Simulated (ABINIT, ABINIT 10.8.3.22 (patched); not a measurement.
# TaAgO3 (Pm-3m): one start, several treatments of the self-energy

How much does the gap of TaAgO3 (Pm-3m) depend on the approximation to the self-energy?

Program: ABINIT 10.8.3.22 (patched build). Level of theory: PBEsol and many-body steps on it, plane waves. Results are calculated unless marked as measured.

### 1. The starting structure

Symmetry: Pm-3m, No. 221, cubic system. The conventional cell has a = 3.999 Å, b = 3.999 Å, c = 3.999 Å, α = 90.00°, β = 90.00°, γ = 90.00°. Nearest to Ta lie 6 O at 2.00 Å. Ag has 12 O at 2.83 Å nearest. O has 2 Ta at 2.00 Å nearest. Farther neighbours and most contacts between anions are not listed.

The cell and positions are those that the Materials Project relaxed with its own functionals (PBE, PBE+U or r2SCAN), kept fixed. Spin-orbit coupling is left out unless a step names it.

### 2. Empty states on the mesh, 2×2×2 mesh, 140 bands

This step: ABINIT 10.8.3.22 (patched build); DFT, PBEsol, plane waves, norm-conserving pseudopotentials.

The sums over transitions need many empty states on a uniform mesh; this step solves for them.

run.abi reads:

```
acell 3*1.0 Angstrom
rprim 
  3.999370000000 0.000000000000 0.000000000000
  0.000000000000 3.999370000000 0.000000000000
  0.000000000000 0.000000000000 3.999370000000
ntypat 3
znucl 73 47 8
natom 5
typat 1 2 3 3 3
xred 
  0.000000000000 0.000000000000 0.000000000000
  0.500000000000 0.500000000000 0.500000000000
  0.000000000000 0.000000000000 0.500000000000
  0.000000000000 0.500000000000 0.000000000000
  0.500000000000 0.000000000000 0.000000000000
pp_dirpath "pseudos"
pseudos "Ta.upf, Ag.upf, O.upf"
ecut 37
ngkpt 2 2 2
nshiftk 1
shiftk 0 0 0
kptopt 1
chksymbreak 0
iscf -2
irdden 1
istwfk *1
nband 140
nbdbuf 12
tolwfr 1e-09
nstep 60
prtvol 0
indata_prefix "in"
outdata_prefix "out"
tmpdata_prefix "tmp"
```

Command:

```
$ abinit run.abi > log
```

Numbers of over 12 decimals in the logs are rounded to 6 here.

The log of the run:

```text
.Version 10.8.3.22 of ABINIT. v10.8.2 released Aug 2026.

 Symmetries : space group Pm -3 m (#221); Bravais cP (primitive cubic)
[... echo of the input left out ...]
== DATASET  1 ==================================================================
-   mpi_nproc: 1, omp_nthreads: -1 (-1 if OMP is not activated)

--- !DatasetInfo
iteration_state: {dtset: 1, }
dimensions: {natom: 5, nkpt: 4, mband: 140, nsppol: 1, nspinor: 1, nspden: 1, mpw: 4697, }
cutoff_energies: {ecut:  37.0, pawecutdg:  -1.0, }
[...]
2.81822    2.84869    2.84869    2.96165    2.96165    2.96165    2.96986    2.96986
   2.96986    2.98922    2.98922    2.98922    3.01242    3.01242    3.01242    3.03073
   3.03581    3.03581    3.08696    3.09028
 prteigrs : prtvol=0 or 1, do not print more k-points.

== END DATASET(S) ==============================================================
================================================================================

 -outvars: echo values of variables after computation  --------
            nband         140
             nkpt           4
          spgroup         221
 [... the other variables as echoed above ...]

 Calculation completed.
```

It took 96 s on 1 MPI rank of Arm Neoverse V1, shared host; peak memory 0.11 GiB.

Numbers from this step:

| Item | Value |
| --- | --- |
| gap | 1.588 eV |
| k of the valence top | 0.5, 0.5, 0 |
| k of the conduction bottom | 0, 0, 0 |
| least direct gap | 2.171 eV |
| k points computed | 4 |
| lowest point of the top converged band, above the valence top | 71.1657 eV |

On this mesh the gap is 1.588 eV.

The density comes from a self-consistent run that is not shown.

### 3. Screening, 2×2×2 mesh, 67 bands, screening to 114.3 eV

The RPA dielectric matrix is built and inverted for each q.

This step: RPA screening on PBEsol, plane waves, norm-conserving pseudopotentials.

Changes to run.abi since step 2:

```diff
@@ -23,10 +23,11 @@
 chksymbreak 0
-iscf -2
-irdden 1
 istwfk *1
-nband 140
-nbdbuf 12
-tolwfr 1e-09
-nstep 60
-prtvol 0
+occopt 1
+irdwfk 1
+optdriver 3
+nband 67
+ecuteps 4.2
+inclvkb 2
+awtr 1
+symchi 1
 indata_prefix "in"
```

Command:

```
$ abinit run.abi > log
```

The log of the run:

```text
.Version 10.8.3.22 of ABINIT. v10.8.2 released Aug 2026.

 Symmetries : space group Pm -3 m (#221); Bravais cP (primitive cubic)
[... echo of the input left out ...]
== DATASET  1 ==================================================================
-   mpi_nproc: 1, omp_nthreads: -1 (-1 if OMP is not activated)

--- !DatasetInfo
iteration_state: {dtset: 1, }
dimensions: {natom: 5, nkpt: 4, mband: 67, nsppol: 1, nspinor: 1, nspden: 1, mpw: 4697, }
cutoff_energies: {ecut:  37.0, pawecutdg:  -1.0, }
electrons: {nelect:   5.00000000E+01, charge:   0.00000000E+00, occopt:   1.00000000E+00, tsmear:   1.00000000E-02, }

 SCREENING: Calculation of the susceptibility and dielectric matrices

 Based on a program developped by R.W. Godby, V. Olevano, G. Onida, and L. Reining.
 Incorporated in ABINIT by V. Olevano, G.-M. Rignanese, and M. Torrent.
.Using double precision arithmetic ; gwpc =  8

[... cell and pseudopotentials left out ...]
--------------------------------------------------------------------------------

 ==== K-mesh for the wavefunctions ====
 Number of points in the irreducible wedge :     4
[... list of points left out ...]
 Together with 48 symmetry operations and time-reversal symmetry
 yields     8 points in the full Brillouin Zone.

 ==== Q-mesh for the screening function ====
 Number of points in the irreducible wedge :     4
[... list of points left out ...]
 Together with 48 symmetry operations and time-reversal symmetry
 yields     8 points in the full Brillouin Zone.

 setmesh: FFT mesh size selected  =    27x   27x   27
          total number of points  =        19683

 vcoul_init : cutoff-mode = AUXILIARY_FUNCTION
 q-points for optical limit:   1
     1)      0.000010    0.000020    0.000030

- screening: taking advantage of time-reversal symmetry
- Maximum band index for partially occupied states nbvw = 25
- Remaining bands to be divided among processors   nbcw = 42
- Number of bands treated by each node ~42

 Number of electrons calculated from density =   50.0000; Expected =   50.0000
 average of density, n =  0.115824
 r_s =    1.2726
 omega_plasma =   32.8288 [eV]

 calculating chi0 at frequencies [eV] :
  1    0.000000E+00    0.000000E+00
  2    0.000000E+00    3.282879E+01

--------------------------------------------------------------------------------
  q-point number  1        q = ( 0.000000, 0.000000, 0.000000) [r.l.u.]
--------------------------------------------------------------------------------
[... chi0 elements left out ...]
 For q-point:  0.000010 0.000020 0.000030
  dielectric constant =  11.6432
  dielectric constant without local fields =  12.1938

  Average fulfillment of the sum rule on Im[epsilon] for q-point    1 :     36.77  [%]
[... wings left out ...]
  q-point number  2        q = ( 0.500000, 0.000000, 0.000000) [r.l.u.]
--------------------------------------------------------------------------------
[... chi0 elements left out ...]
  Average fulfillment of the sum rule on Im[epsilon] for q-point    2 :     47.50  [%]

 [... 2 further q-points ...]
```

Wall time 23 s (1 MPI rank); peak memory 0.26 GiB.

This step gave:

```yaml
eps_infinity_with_local_fields_on_this_mesh_along_the_program_s_q_direction: 11.64
the_same_without_local_fields: 12.19
plasma_frequency: 32.83 eV
plane_waves_in_the_screening_matrix: 179
```

Local fields lower ε∞ by 5 %. On a Γ-centred mesh this coarse the value itself is usually too large, while a short band sum pulls it down.

### 4. G0W0, Godby-Needs plasmon pole

The self-energy is evaluated for the states that the input lists, and the levels follow from it, in one-shot runs by the linearised quasiparticle equation.

This step: G0W0 on PBEsol, plane waves, norm-conserving pseudopotentials.

Changes to run.abi since step 3:

```diff
@@ -26,8 +26,19 @@
 irdwfk 1
-optdriver 3
+optdriver 4
 nband 67
+gwcalctyp 0
+ecutsigx 37
+symsigma 1
+nkptgw 3
+kptgw 
+  0.5000000000 0.5000000000 0.0000000000
+  0.0000000000 0.0000000000 0.0000000000
+  0.5000000000 0.0000000000 0.0000000000
+bdgw 
+  23 27
+  23 29
+  24 28
 ecuteps 4.2
-inclvkb 2
-awtr 1
-symchi 1
+irdscr 1
+ppmodel 1
 indata_prefix "in"
```

Command:

```
$ abinit run.abi > log
```

The log of the run:

```text
.Version 10.8.3.22 of ABINIT. v10.8.2 released Aug 2026.

 Symmetries : space group Pm -3 m (#221); Bravais cP (primitive cubic)
[... echo of the input left out ...]
== DATASET  1 ==================================================================
-   mpi_nproc: 1, omp_nthreads: -1 (-1 if OMP is not activated)

--- !DatasetInfo
iteration_state: {dtset: 1, }
dimensions: {natom: 5, nkpt: 4, mband: 67, nsppol: 1, nspinor: 1, nspden: 1, mpw: 4697, }
cutoff_energies: {ecut:  37.0, pawecutdg:  -1.0, }
electrons: {nelect:   5.00000000E+01, charge:   0.00000000E+00, occopt:   1.00000000E+00, tsmear:   1.00000000E-02, }

 SIGMA: Calculation of the GW corrections

 Based on a program developped by R.W. Godby, V. Olevano, G. Onida, and L. Reining.
 Incorporated in ABINIT by V. Olevano, G.-M. Rignanese, and M. Torrent.
.Using double precision arithmetic ; gwpc =  8

[... cell and pseudopotentials left out ...]
--------------------------------------------------------------------------------

 ==== K-mesh for the wavefunctions ====
 Number of points in the irreducible wedge :     4
[... list of points left out ...]
 Together with 48 symmetry operations and time-reversal symmetry
 yields     8 points in the full Brillouin Zone.

 ==== Q-mesh for screening function ====
 Number of points in the irreducible wedge :     4
[... list of points left out ...]
 Together with 48 symmetry operations and time-reversal symmetry
 yields     8 points in the full Brillouin Zone.

 vcoul_init : cutoff-mode = AUXILIARY_FUNCTION
 q-points for optical limit:   1
     1)      0.000010    0.000020    0.000030
 setmesh: FFT mesh size selected  =    45x   45x   45
          total number of points  =        91125

 Number of electrons calculated from density =   50.0000; Expected =   50.0000
 average of density, n =  0.115824
 r_s =    1.2726
 omega_plasma =   32.8288 [eV]

 === KS Band Gaps ===
  >>>> For spin  1
   Minimum direct gap =   2.1713 [eV], located at k-point      :   0.5000  0.0000  0.0000
   Fundamental gap    =   1.5877 [eV], Top of valence bands at :   0.5000  0.5000  0.0000
                                       Bottom of conduction at :   0.0000  0.0000  0.0000
 SIGMA fundamental parameters:
 PLASMON POLE MODEL  1
 number of plane-waves for SigmaX                 4697
 number of plane-waves for SigmaC and W            179
 number of plane-waves for wavefunctions          4697
 number of bands                                    67
 number of independent spin polarizations            1
 number of spinorial components                      1
 number of k-points in IBZ                           4
 number of q-points in IBZ                           4
 number of symmetry operations                      48
 number of k-points in BZ                            8
 number of q-points in BZ                            8
 number of frequencies for dSigma/dE                 9
 frequency step for dSigma/dE [eV]                0.25
 number of omega for Sigma on real axis              0
 max omega for Sigma on real axis  [eV]           0.00
 zcut for avoiding poles [eV]                     0.10

 EPSILON^-1 parameters (SCR file):
 dimension of the eps^-1 matrix on file            179
 dimension of the eps^-1 matrix used               179
 number of plane-waves for wavefunctions          4697
 number of bands                                    67
 number of q-points in IBZ                           4
 number of frequencies                               2
 number of real frequencies                          1
 number of imag frequencies                          1

 matrix elements of self-energy operator (all in [eV])

 Perturbative Calculation

--- !SelfEnergy_ee
iteration_state: {dtset: 1, }
kpoint     : [   0.500,    0.500,    0.000, ]
spin       : 1
KS_gap     :    4.691
QP_gap     :    6.270
Delta_QP_KS:    1.579
data: !SigmaeeData |
     Band     E0 <VxcDFT>   SigX SigC(E0)      Z dSigC/dE  Sig(E)    E-E0       E
       23   5.502 -23.721 -29.563   5.560   0.795  -0.257 -23.945  -0.224   5.278
       24   5.502 -23.721 -29.563   5.560   0.795  -0.257 -23.945  -0.224   5.278
       25   6.058 -21.399 -26.342   5.356   0.775  -0.290 -21.079   0.321   6.378
       26  10.749 -17.780 -11.510  -3.901   0.802  -0.247 -15.881   1.900  12.648
       27  10.749 -17.780 -11.510  -3.901   0.802  -0.247 -15.881   1.900  12.648

--- !SelfEnergy_ee
iteration_state: {dtset: 1, }
kpoint     : [   0.000,    0.000,    0.000, ]
spin       : 1
KS_gap     :    2.709
QP_gap     :    3.415
Delta_QP_KS:    0.706
data: !SigmaeeData |
     Band     E0 <VxcDFT>   SigX SigC(E0)      Z dSigC/dE  Sig(E)    E-E0       E
       23   4.936 -20.181 -25.375   5.573   0.774  -0.292 -19.887   0.293   5.230
[...]
--- !SelfEnergy_ee
iteration_state: {dtset: 1, }
kpoint     : [   0.500,    0.000,    0.000, ]
spin       : 1
KS_gap     :    2.171
QP_gap     :    3.828
Delta_QP_KS:    1.656
data: !SigmaeeData |
     Band     E0 <VxcDFT>   SigX SigC(E0)      Z dSigC/dE  Sig(E)    E-E0       E
[...]
26   8.058 -14.934  -8.814  -4.121   0.828  -0.208 -13.280   1.654   9.712
       27  10.688 -17.776 -11.640  -3.796   0.801  -0.248 -15.902   1.874  12.562
       28  10.688 -17.776 -11.640  -3.796   0.801  -0.248 -15.902   1.874  12.562

== END DATASET(S) ==============================================================
================================================================================

 -outvars: echo values of variables after computation  --------
           etotal      0.0000000000E+00
            nband          67
             nkpt           4
          spgroup         221
 [... the other variables as echoed above ...]

 Calculation completed.
```

Run time: 16 s. Hardware: 1 MPI rank; peak memory 0.28 GiB.

Numbers from this step:

```
G0W0 gap on the points computed              : 2.267 eV
starting gap on the mesh                     : 1.588 eV
k of the valence top                         : 0.5, 0.5, 0
k of the conduction bottom                   : 0, 0, 0
Z at the valence top                         : 0.775
Z at the conduction bottom                   : 0.835
least direct G0W0 gap on the computed points : 3.415 eV
```

The gap on the mesh goes from 1.59 eV to 2.27 eV, a correction of +0.68 eV.

### 5. G0W0, von der Linden-Horsch plasmon pole

Changes to run.abi since step 4:

```diff
@@ -42,3 +42,3 @@
 irdscr 1
-ppmodel 1
+ppmodel 3
 indata_prefix "in"
```

Command:

```
$ abinit run.abi > log
```

The log of the run:

```text
.Version 10.8.3.22 of ABINIT. v10.8.2 released Aug 2026.

 Symmetries : space group Pm -3 m (#221); Bravais cP (primitive cubic)
[... echo of the input left out ...]
== DATASET  1 ==================================================================
-   mpi_nproc: 1, omp_nthreads: -1 (-1 if OMP is not activated)

--- !DatasetInfo
iteration_state: {dtset: 1, }
dimensions: {natom: 5, nkpt: 4, mband: 67, nsppol: 1, nspinor: 1, nspden: 1, mpw: 4697, }
cutoff_energies: {ecut:  37.0, pawecutdg:  -1.0, }
electrons: {nelect:   5.00000000E+01, charge:   0.00000000E+00, occopt:   1.00000000E+00, tsmear:   1.00000000E-02, }

 SIGMA: Calculation of the GW corrections

 Based on a program developped by R.W. Godby, V. Olevano, G. Onida, and L. Reining.
 Incorporated in ABINIT by V. Olevano, G.-M. Rignanese, and M. Torrent.
.Using double precision arithmetic ; gwpc =  8

[... cell and pseudopotentials left out ...]
--------------------------------------------------------------------------------

 ==== K-mesh for the wavefunctions ====
 Number of points in the irreducible wedge :     4
[... list of points left out ...]
 Together with 48 symmetry operations and time-reversal symmetry
 yields     8 points in the full Brillouin Zone.

 ==== Q-mesh for screening function ====
 Number of points in the irreducible wedge :     4
[... list of points left out ...]
 Together with 48 symmetry operations and time-reversal symmetry
 yields     8 points in the full Brillouin Zone.

 vcoul_init : cutoff-mode = AUXILIARY_FUNCTION
 q-points for optical limit:   1
     1)      0.000010    0.000020    0.000030
 setmesh: FFT mesh size selected  =    45x   45x   45
          total number of points  =        91125

 Number of electrons calculated from density =   50.0000; Expected =   50.0000
[...]
number of plane-waves for wavefunctions          4697
 number of bands                                    67
 number of q-points in IBZ                           4
 number of frequencies                               2
 number of real frequencies                          1
 number of imag frequencies                          1

 matrix elements of self-energy operator (all in [eV])

 Perturbative Calculation

--- !SelfEnergy_ee
iteration_state: {dtset: 1, }
kpoint     : [   0.500,    0.500,    0.000, ]
spin       : 1
KS_gap     :    4.691
QP_gap     :    6.425
Delta_QP_KS:    1.733
data: !SigmaeeData |
     Band     E0 <VxcDFT>   SigX SigC(E0)      Z dSigC/dE  Sig(E)    E-E0       E
       23   5.502 -23.721 -29.563   5.585   0.869  -0.150 -23.945  -0.224   5.278
       24   5.502 -23.721 -29.563   5.585   0.869  -0.150 -23.945  -0.224   5.278
       25   6.058 -21.399 -26.342   5.365   0.842  -0.187 -21.043   0.356   6.414
[...]
--- !SelfEnergy_ee
iteration_state: {dtset: 1, }
kpoint     : [   0.000,    0.000,    0.000, ]
spin       : 1
KS_gap     :    2.709
QP_gap     :    3.202
Delta_QP_KS:    0.493
data: !SigmaeeData |
     Band     E0 <VxcDFT>   SigX SigC(E0)      Z dSigC/dE  Sig(E)    E-E0       E
[...]
--- !SelfEnergy_ee
iteration_state: {dtset: 1, }
kpoint     : [   0.500,    0.000,    0.000, ]
spin       : 1
KS_gap     :    2.171
QP_gap     :    3.770
Delta_QP_KS:    1.598
data: !SigmaeeData |
     Band     E0 <VxcDFT>   SigX SigC(E0)      Z dSigC/dE  Sig(E)    E-E0       E
[...]
27  10.688 -17.776 -11.640  -3.734   0.858  -0.166 -15.715   2.061  12.749
       28  10.688 -17.776 -11.640  -3.734   0.858  -0.166 -15.715   2.061  12.749

== END DATASET(S) ==============================================================
================================================================================

 -outvars: echo values of variables after computation  --------
           etotal      0.0000000000E+00
            nband          67
             nkpt           4
          spgroup         221
 [... the other variables as echoed above ...]

 Calculation completed.
```

Run time: 9.2 s. Hardware: 1 MPI rank; peak memory 0.28 GiB.

Numbers from this step:

- G0W0 gap on the points computed: 1.993 eV
- starting gap on the mesh: 1.588 eV
- k of the valence top: 0.5, 0.5, 0
- k of the conduction bottom: 0, 0, 0
- Z at the valence top: 0.842
- Z at the conduction bottom: 0.888
- least direct G0W0 gap on the computed points: 3.202 eV

Against G0W0 in ABINIT (2×2×2 mesh, 67 bands, screening to 114.3 eV, Godby-Needs plasmon pole), the gap moves by −0.274 eV.

### 6. G0W0, Hybertsen-Louie plasmon pole

Changes to run.abi since step 5:

```diff
@@ -42,3 +42,3 @@
 irdscr 1
-ppmodel 3
+ppmodel 2
 indata_prefix "in"
```

Command:

```
$ abinit run.abi > log
```

The log of the run:

```text
.Version 10.8.3.22 of ABINIT. v10.8.2 released Aug 2026.

 Symmetries : space group Pm -3 m (#221); Bravais cP (primitive cubic)
[... echo of the input left out ...]
== DATASET  1 ==================================================================
-   mpi_nproc: 1, omp_nthreads: -1 (-1 if OMP is not activated)

--- !DatasetInfo
iteration_state: {dtset: 1, }
dimensions: {natom: 5, nkpt: 4, mband: 67, nsppol: 1, nspinor: 1, nspden: 1, mpw: 4697, }
cutoff_energies: {ecut:  37.0, pawecutdg:  -1.0, }
[...]
Band     E0 <VxcDFT>   SigX SigC(E0)      Z dSigC/dE  Sig(E)    E-E0       E
[...]
27  10.688 -17.776 -11.640  -3.571   0.874  -0.144 -15.534   2.242  12.929
       28  10.688 -17.776 -11.640  -3.571   0.874  -0.144 -15.534   2.242  12.929

== END DATASET(S) ==============================================================
================================================================================

 -outvars: echo values of variables after computation  --------
           etotal      0.0000000000E+00
            nband          67
             nkpt           4
          spgroup         221
 [... the other variables as echoed above ...]

 Calculation completed.
```

It took 15 s on 1 MPI rank; peak memory 0.28 GiB.

Numbers from this step:

```yaml
g0w0_gap_on_the_points_computed: 2.051 eV
starting_gap_on_the_mesh: 1.588 eV
k_of_the_valence_top: 0.5, 0.5, 0
k_of_the_conduction_bottom: 0, 0, 0
least_direct_g0w0_gap_on_the_computed_points: 3.430 eV
```

Against G0W0 in ABINIT (2×2×2 mesh, 67 bands, screening to 114.3 eV, Godby-Needs plasmon pole), the gap moves by −0.216 eV.

(Part 1 of 2 ends here.)

[Paths, hosts, dates, memory and timing lines, banners, echoed tables and standing remarks are left out of the program output.]

[Logs are printed without paths, hosts, clocks, repeated set-up lines and the standing remarks that a program may print on its own settings, such as how far it seeks lower states.]

[Runs of the session that timed out or met a known fault of the program may be left out.]

[Hosts, paths, dates, database ids (printed as entryN), source tags and the programs' standing remarks are cut or masked in the printed files.]

[G0W0 gaps are taken among the corrected bands and points alone; a level outside them can change the order at an edge.]

[Where the unnamed code stands beside ABINIT at settings called matched, ABINIT's density can come from a denser mesh and the files from another edition; pairs whose starting gaps differed by over 0.03 eV were left out, so agreement reads better than it is.]
